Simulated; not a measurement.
# GaN (P6_3mc): V_N, q = 0

Aim: the structure, spin and electronic states of V_N in GaN (P6_3mc) with charge 0. The model is a cell of 128 host atoms with 1 N taken out.

Method: plane-wave PAW DFT, r2SCAN; relaxation and single points of a defect supercell.

### Step 1. Set-up

The cell holds 127 atoms: 64 Ga and 63 N. Cell: a = 15.136 Å, b = 15.136 Å, c = 12.166 Å, α = 125.7°, β = 125.7°, γ = 93.5°. It derives from GaN (space group P6_3mc). Nearest the centre at fractional (0.552, 0.386, 0.500): Ga116 at 1.95 Å, Ga8 at 1.95 Å, Ga86 at 1.95 Å, Ga20 at 1.95 Å, N126 at 3.18 Å, N78 at 3.18 Å, N95 at 3.18 Å, N93 at 3.18 Å.

Screening for the image-charge correction: ε∞ = (5.83, 5.83, 6.02), ε0 = (10.10, 10.10, 11.19), computed on the host (DFPT, PBEsol, on the r2SCAN cell), and a cell off the functional's own equilibrium shifts the ionic part.

The cell's shortest repeat is 12.2 Å.

Spin is on, and the cell's moment is fixed at 1 μB.

### Step 2. Geometry, r2SCAN

Random displacements of about 0.05 Å break the site symmetry at the start, so that the relaxation can reach a distorted minimum if there is one. Forces are taken at the zone centre alone. The electron count is odd, so at least one spin is unpaired; this run locks the moment at 1 μB.

The input, q0_M1.relax/input.yaml:

```yaml
crystal:
  lattice:
    - [-4.77490891, 2.75679494, 5.18383173]
    - [4.77490891, -2.75679494, 5.18383173]
    - [1.5916363, 2.75679494, -5.18383173]
  atoms:
    - { symbol: Ga, position: [0.41621978, 0.08288645, 0.0] }
    - { symbol: Ga, position: [0.41621978, 0.58288645, 0.5] }
    - { symbol: Ga, position: [0.91621978, 0.08288645, 0.5] }
    - { symbol: Ga, position: [0.91621978, 0.58288645, 0.0] }
    - { symbol: Ga, position: [0.33288645, 0.16621978, 0.5] }
    - { symbol: Ga, position: [0.33288645, 0.66621978, 0.0] }
    - { symbol: Ga, position: [0.83288645, 0.16621978, 0.0] }
    - { symbol: Ga, position: [0.83288645, 0.66621978, 0.5] }
    - { symbol: "N", position: [0.10461355, 0.27128022, 0.5] }
    - { symbol: "N", position: [0.10461355, 0.77128022, 0.0] }
    - { symbol: "N", position: [0.60461355, 0.27128022, 0.0] }
    - { symbol: "N", position: [0.60461355, 0.77128022, 0.5] }
    - { symbol: "N", position: [0.02128022, 0.35461355, 0.0] }
    - { symbol: "N", position: [0.02128022, 0.85461355, 0.5] }
    - { symbol: "N", position: [0.52128022, 0.35461355, 0.5] }
    - { symbol: "N", position: [0.52128022, 0.85461355, 0.0] }
  supercell: [2, 2, 2]
  defects: [{ vacancy: 89 }]
basis:
  ecutwfc: 500
  xc_grid: 2
hamiltonian:
  xc: r2scan
  pseudopotentials: { kind: paw, paw: { folder: soft_1 } }
kpoints:
  mp_grid: { grid: [1, 1, 1] }
magnetization:
  spin_polarized: true
  initial_magnetization: 1
  spin_locking: { lock_magnetization: hard }
scf:
  occupations: { method: fixed }
  max_iter: 80
output:
  forces: true
  charged_corrections: { epsilon: [5.83, 5.83, 6.02], static_epsilon: [10.1, 10.1, 11.19] }
relax:
  f_tol: 0.02
  max_steps: 80
  random_displacement: { amplitude: 0.05, seed: 7929 }
checkpoint:
  write: "../q0_M1.relax.run"
  compress: false
  write_wavefunctions: true
  write_every: 100000
```

Launch:

```bash
> dft run input.yaml --threads 32 --pin off --max-ram 56524MiB --backend cuda --events-out ev --progress --plain --runs-dir out --max-vram 78GiB
```

What it wrote:

```text
Warning: This run holds its total moment fixed (magnetization.spin_locking.lock_magnetization: hard) and mixes its density by anderson or broyden (scf.mixing.algorithm, typed or taken by auto). Slabs  [...]
Engine: dft, aarch64-unknown-linux-gnu
[...]
Pseudopotential: Ga, paw, valence charge 13, recommended cutoff 500 eV (meta_gga), soft_1/Ga.paw
Pseudopotential: N, paw, valence charge 5, recommended cutoff 500 eV (meta_gga), soft_1/N.paw
Functional definition: r2SCAN
[...]
Crystal: 127 atoms, lattice volume = 1455.724 Å³
Basis set: ecut = 500 eV, 36923 PW (Γ), exchange–correlation on 240×240×180 points (8 copies of the dense FFT grid, shifted against one another)
Bands: 701, of which v1, the nominal top of the filled ones, is band 574 counted from 1 (573 counted from 0)
[...]
SCF iter  12: F=-266895.214225 eV  HF=-266895.214225 eV  |F-HF|=1.93e-7  |Δ(HF+E_count)|=   3.20e-6  Δρ=4.66e-6 (↑4.66e-6 ↓4.66e-6)  dr2=7.11e-7  dr2_τ=9.02e-9  dr2_m=4.06e-8  M=1.000 μB ∫|m|=1.178 μB [...]
SCF 1 converged in 12 iterations: F = -266895.214225 eV  dr2 = 7.11e-7
[...]
relax step   1: F+E_penalty+E_count = -266895.21422524 eV  Δ(F+E_penalty+E_count) = +0.000e0 eV  max|allowed force component| = 1.611e0 eV/Å  Δτ_max = 0.0000 Å  (12 SCF iters, dr2 threshold 1.00e-5 eV [...]
[...]
SCF 2 converged in 8 iterations: F = -266897.366540 eV  dr2 = 1.75e-5
[...]
relax step   5: F+E_penalty+E_count = -266898.12054822 eV  Δ(F+E_penalty+E_count) = -9.977e-4 eV  max|allowed force component| = 1.660e-2 eV/Å  Δτ_max = 0.0114 Å  (9 SCF iters, accepted)
[...]
SCF 6 converged in 2 iterations: F = -266898.120548 eV  dr2 = 5.66e-9
[...]
SCF converged after 2 iterations
[...]
```

Elapsed: 14 s, on 1 × NVIDIA GB200 with 32 threads of Arm Neoverse V2, shared host; peak memory 3.4 GiB.

Step by step:

| step | energy less that of the first step (eV) | largest force component (eV/Å) |
| --- | --- | --- |
| 1 | 0.0000 | 1.6108 |
| 2 | -2.1523 | 0.7458 |
| 3 | -2.9053 | 0.0348 |
| 4 | -2.9053 | 0.0349 |
| 5 | -2.9063 | 0.0166 |

The atoms that moved most (Å, from the sites as typed, ahead of the random displacement, the mean shift of all atoms taken out):

| atom | dx | dy | dz | length |
| --- | --- | --- | --- | --- |
| Ga20 | 0.004 | -0.001 | -0.052 | 0.052 |
| Ga86 | -0.019 | 0.010 | 0.009 | 0.023 |
| N92 | 0.009 | -0.004 | 0.018 | 0.021 |
| N120 | -0.020 | -0.002 | -0.003 | 0.020 |
| N95 | 0.012 | -0.006 | -0.013 | 0.019 |
| N12 | -0.008 | 0.017 | -0.003 | 0.019 |
| N106 | -0.015 | -0.011 | -0.001 | 0.019 |
| N11 | 0.001 | 0.018 | -0.001 | 0.018 |

The largest force component ends at 0.0166 eV/Å, within the tolerance of 0.02 eV/Å. The energy fell by 2.91 eV, counted from the randomly displaced start.

The atoms nearest to the centre after the run:

| atom | distance (Å) |
| --- | --- |
| Ga8 | 1.954 |
| Ga116 | 1.955 |
| Ga86 | 1.974 |
| Ga20 | 2.002 |
| N15 | 3.157 |
| N92 | 3.158 |
| N12 | 3.159 |
| N78 | 3.160 |
| N120 | 3.160 |
| N93 | 3.162 |
| N126 | 3.163 |
| N95 | 3.163 |
| N11 | 3.165 |
| N106 | 3.169 |
| N73 | 3.173 |
| N91 | 3.175 |

### Step 3. Single point

The energy is taken again at one point at (¼, ¼, ¼), on the same structure. This run also reports how far each state near the gap is spread, and the spin density at the nuclei.

The sampling is now one point at (¼, ¼, ¼).

The input, q0_M1.point/input.yaml:

```yaml
crystal:
  checkpoint: "../q0_M1.relax.run"
  host: checkpoint
basis:
  ecutwfc: 500
  xc_grid: 2
hamiltonian:
  xc: r2scan
  pseudopotentials: { kind: paw, paw: { folder: soft_1 } }
kpoints:
  mp_grid: { grid: [1, 1, 1], shift: [0.25, 0.25, 0.25] }
magnetization:
  spin_polarized: true
  initial_magnetization: 1
  spin_locking: { lock_magnetization: hard }
scf:
  occupations: { method: fermi_dirac, width: 0.01 }
  max_iter: 80
output:
  forces: true
  eigenvalues: true
  charged_corrections:
    epsilon: [5.83, 5.83, 6.02]
    static_epsilon: [10.1, 10.1, 11.19]
    defect_position: [0.552307, 0.38564, 0.5]
  eigenstates: { localisation: true }
  populations: true
  efg: {}
checkpoint:
  read: "../q0_M1.relax.run"
  write: "../q0_M1.point.run"
  compress: false
  write_wavefunctions: false
  write_every: 100000
```

What it wrote:

```text
[...]
crystal.checkpoint: the structure is that of <dir>, a `relax` run, at its step 5: its result, under r2scan at a charge of 0 e; 127 atoms read, 0 with a starting moment; crystal.structure_sha256 for th [...]
[...]
Crystal: 127 atoms, lattice volume = 1455.724 Å³
Basis set: ecut = 500 eV, 36923 PW (Γ), exchange–correlation on 240×240×180 points (8 copies of the dense FFT grid, shifted against one another)
Bands: 701, of which v1, the nominal top of the filled ones, is band 574 counted from 1 (573 counted from 0)
[...]
k-points: 1
[...]
SCF iter   1: F=—  HF=-266900.040649 eV  |F-HF|=—  |Δ(HF+E_count)|=         —  Δρ=3.45e-3 (↑3.45e-3 ↓1.20e-3)  dr2=9.05e-1  dr2_τ=2.97e-3  dr2_m=3.58e-2  M=1.000 μB ∫|m|=1.143 μB  β_m=1.20  ethr=7.90e [...]
[...]
SCF 1 converged in 15 iterations: F = -266899.994818 eV  dr2 = 1.58e-8
[...]
SCF converged after 15 iterations
[...]
--- Löwdin populations: 127 sites ---
[...]
spilling = 0.001726 (of n_electrons = 1147.000000)
[...]
```

Elapsed: 14 s, on 1 × NVIDIA GB200 with 32 threads; peak memory 3.1 GiB; 3.1 min of CPU time.

Under r2SCAN at one point at (¼, ¼, ¼) the largest force component on this structure is 0.94 eV/Å, so it isn't at rest in these settings.

States next to the filling edge at the first k-point, on the run's own zero (eigenstates.tsv). The participation number counts the atoms that a state is spread over, of 127; bands count from 0.

| spin | band | energy (eV) | occupation | participation | largest share on | share |
| --- | --- | --- | --- | --- | --- | --- |
| down | 567 | 8.873 | 1.00 | 58.4 | N26 | 0.03 |
| down | 568 | 9.016 | 1.00 | 72.3 | N58 | 0.03 |
| down | 569 | 9.086 | 1.00 | 73.1 | N10 | 0.02 |
| down | 570 | 9.104 | 1.00 | 57.0 | N122 | 0.03 |
| down | 571 | 9.234 | 1.00 | 54.9 | N10 | 0.04 |
| down | 572 | 9.733 | 1.00 | 15.7 | Ga116 | 0.12 |
| down | 573 | 12.802 | 0.00 | 27.9 | Ga20 | 0.14 |
| down | 574 | 12.835 | 0.00 | 58.5 | Ga86 | 0.07 |
| down | 575 | 13.059 | 0.00 | 11.8 | Ga8 | 0.19 |
| down | 576 | 13.331 | 0.00 | 52.4 | Ga20 | 0.09 |
| down | 577 | 13.614 | 0.00 | 25.6 | Ga86 | 0.15 |
| up | 568 | 9.007 | 1.00 | 71.4 | N58 | 0.03 |
| up | 569 | 9.072 | 1.00 | 73.1 | N10 | 0.02 |
| up | 570 | 9.097 | 1.00 | 56.4 | N122 | 0.03 |
| up | 571 | 9.223 | 1.00 | 55.1 | N10 | 0.03 |
| up | 572 | 9.629 | 1.00 | 17.3 | Ga116 | 0.11 |
| up | 573 | 12.423 | 1.00 | 17.3 | Ga86 | 0.19 |
| up | 574 | 12.753 | 0.00 | 16.3 | Ga20 | 0.21 |
| up | 575 | 12.976 | 0.00 | 11.5 | Ga8 | 0.19 |
| up | 576 | 13.277 | 0.00 | 73.7 | Ga86 | 0.06 |
| up | 577 | 13.307 | 0.00 | 65.4 | Ga20 | 0.07 |
| up | 578 | 14.070 | 0.00 | 104.9 | N58 | 0.02 |

Under r2SCAN at one point at (¼, ¼, ¼), the highest filled state is spin up, spread over 17 of 127 atoms, and the lowest empty one, 0.33 eV above it, is spin up, spread over 16 of 127 atoms.

The largest moments in the atoms' spheres: Ga86 0.05, N73 0.03, N91 0.03, N120 0.02, N12 0.02, N95 0.02 μB.

Contact couplings A = (2/3) μ0 ge μB gN μN ρs / (2S h), for each element's most abundant magnetic isotope:

| atom | isotope | distance from the centre (Å) | contact spin density (e/Å³) | A (MHz) |
| --- | --- | --- | --- | --- |
| Ga86 | 69Ga | 1.97 | 11.5 | 1826.8 |
| Ga116 | 69Ga | 1.95 | 2.80 | 446.5 |
| Ga8 | 69Ga | 1.95 | 2.77 | 441.3 |
| Ga69 | 69Ga | 4.92 | 1.45 | 230.9 |
| Ga88 | 69Ga | 4.92 | 1.44 | 230.4 |
| Ga101 | 69Ga | 4.90 | 1.38 | 220.6 |
| Ga6 | 69Ga | 4.90 | 1.38 | 219.5 |
| Ga20 | 69Ga | 2.00 | -0.358 | -57.2 |
| Ga23 | 69Ga | 4.91 | 0.339 | 54.1 |
| N120 | 14N | 3.16 | 0.934 | 44.7 |

From the caveats of place-levels on the r2SCAN run of this state at one point at (¼, ¼, ¼), each cut to its opening words:

- charge 0 (1 μB): a band-filling correction moves a carrier to the host's band edge, which changes its energy by -0.470 eV
- charge 0 (1 μB): flagged: stability check not made

### Step 4. What came out

* charge: 0
* total moment: 1.00 μB, locked in the input
* energy gained in the first finished relaxation of this state as set up: 2.91 eV, from the randomly displaced start
* largest displacement from the ideal sites: 0.05 Å
* atoms nearest to the centre: Ga 1.95, Ga 1.95, Ga 1.97, Ga 2.00, N 3.16, N 3.16, N 3.16, N 3.16, N 3.16, N 3.16, N 3.16, N 3.16, N 3.16, N 3.17 Å
* highest filled state at the first k-point: spin up, spread over 17 of 127 atoms
* lowest empty state at the first k-point: 0.33 eV above it, spin up, spread over 16 of 127 atoms

What this shows: At charge 0 the cell relaxes by 2.91 eV from its start (a figure that depends in part on that start) in its first finished relaxation; after the last one (r2SCAN) atoms stand up to 0.05 Å from the ideal sites; at the first k-point the highest filled state is spread over 17 of 127 atoms and the lowest empty one lies 0.33 eV above it. place-levels (r2SCAN) holds charge 0 at 1 μB, and puts (+1/0) at 2.35 eV (with band filling) and (0/−1) at 2.44 eV (with band filling) above the valence top, with a gap of 2.35 eV. The energy fell by 2.906 eV from the randomly displaced start; against the sites as typed, Ga20 ends farthest off, by 0.05 Å, once the mean shift is taken out. Under r2SCAN at one point at (¼, ¼, ¼), the place-levels run that reads this state adds a band-filling term of -0.47 eV, which it does where it finds carriers beyond a band edge of the host. Under r2SCAN the spin or a carrier reads as spread out; as far as it is, those hyperfine couplings shrink as the cell grows and aren't those of a centre alone. What this leaves open: one k-point off the zone centre stands for the whole zone; r2SCAN makes the gap too small and tends to spread out bound carriers; force components of up to 0.94 eV/Å remain in a run at the final settings.

[Logs are printed without paths, hosts, clocks, repeated set-up lines and the standing remarks that a program may print on its own settings, such as how far it seeks lower states.]

[Hosts, paths, dates, database ids (printed as entryN), source tags and the programs' standing remarks are cut or masked in the printed files.]

[A defect's name tells the site on which it was built; relaxed atoms can leave that site.]

[For some hosts the program warned that the k-mesh of the response run may be too coarse for force constants and the static dielectric constant; such warnings are not shown here.]
